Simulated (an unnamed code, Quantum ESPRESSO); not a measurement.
**BAs (001), zinc blende: a film clamped to its substrate**

A thin film takes the in-plane lattice of its substrate and is free along the normal. How do the free axis and the stress follow the misfit? The strained cell has c along the film normal; unstrained it is a = 3.3798 Å, b = 3.3798 Å, c = 4.7798 Å, α = 90.00°, β = 90.00°, γ = 90.00°, with 4 atoms.

Calculated with Quantum ESPRESSO 7.5, PBEsol, GBRV 1.5 ultrasoft potentials, cutoff 680 eV, Fermi–Dirac smearing 0.02 eV, k-mesh 8×8×6, no spin polarisation, no spin-orbit coupling.

Relaxed positions at 0 %:

```
atom       x       y       z
  As  0.5000  0.0000  0.7500
  As  0.0000  0.5000  0.2500
   B  0.0000  0.0000  0.0000
   B  0.5000  0.5000  0.5000
```

```csv
ε∥ (%),a (Å),c (Å),ε⊥ (%),"σ (GPa, tension positive)"
−3,3.2784,4.8542,1.555,−10.51
−1,3.3460,4.8043,0.512,−3.26
0,3.3798,4.7795,−0.007,−0.01
1,3.4137,4.7540,−0.541,2.98
2,3.4474,4.7285,−1.073,5.76
3,3.4812,4.7031,−1.606,8.33
```

**Question.** Fit both responses and give the free strain and the stress at −2 %, a row left out above.

Least squares with y = y0 + y1 ε + y2 ε² (ε in %) gives ε⊥ = −0.011 + (−0.5269) ε + (−0.0017) ε² and σ = −0.02 + (3.136) ε + (−0.119) ε² GPa. The linear terms put the ratio of free to applied strain at −0.527 and the biaxial modulus at 314 GPa.

At −2 % the free strain comes out as 1.036 %. The run itself gives 1.033 %, so the estimate misses by 0.003 %; the fitted rows themselves lie up to 0.004 % off the law.

The stress comes out as −6.77 GPa. The run itself gives −6.75 GPa, so the estimate misses by 0.02 GPa; the fitted rows themselves lie up to 0.02 GPa off the law.

For a cubic crystal strained in (001), ε⊥/ε∥ = −R with R = 2C12/C11, the modulus is C11 + C12 − 2C12²/C11 = C11(1 + R/2 − R²/2), so C11 = 279 GPa and C12 = 73 GPa. Measured: C11 = 285 and C12 = 79.5 GPa (arxiv:1911.11281), a ratio of 0.558.

The negative ε² term means that the crystal stiffens in compression and softens in tension.

The same fit over all rows at other levels or in other programs gives the strain ratio = −0.516 with PBEsol (unnamed code).

Wall times in the study that this comes from, which may hold more runs than are used here (PBEsol, BAs), on shared hosts:

| program | run | atoms | k-mesh | cutoff | hardware | runs | wall time |
| --- | --- | --- | --- | --- | --- | --- | --- |
| unnamed code | cell relaxation | 2 | 10×10×10 | 600 eV | 8 threads of Arm Neoverse N1 | 1 | 3.8 s |
| unnamed code | cell relaxation and bands | 4 | 8×8×6 | 600 eV | 8 threads of Arm Neoverse N1 | 7 | 13 to 17 s each |

[Logs are printed without paths, hosts, clocks, repeated set-up lines and the standing remarks that a program may print on its own settings, such as how far it seeks lower states.]
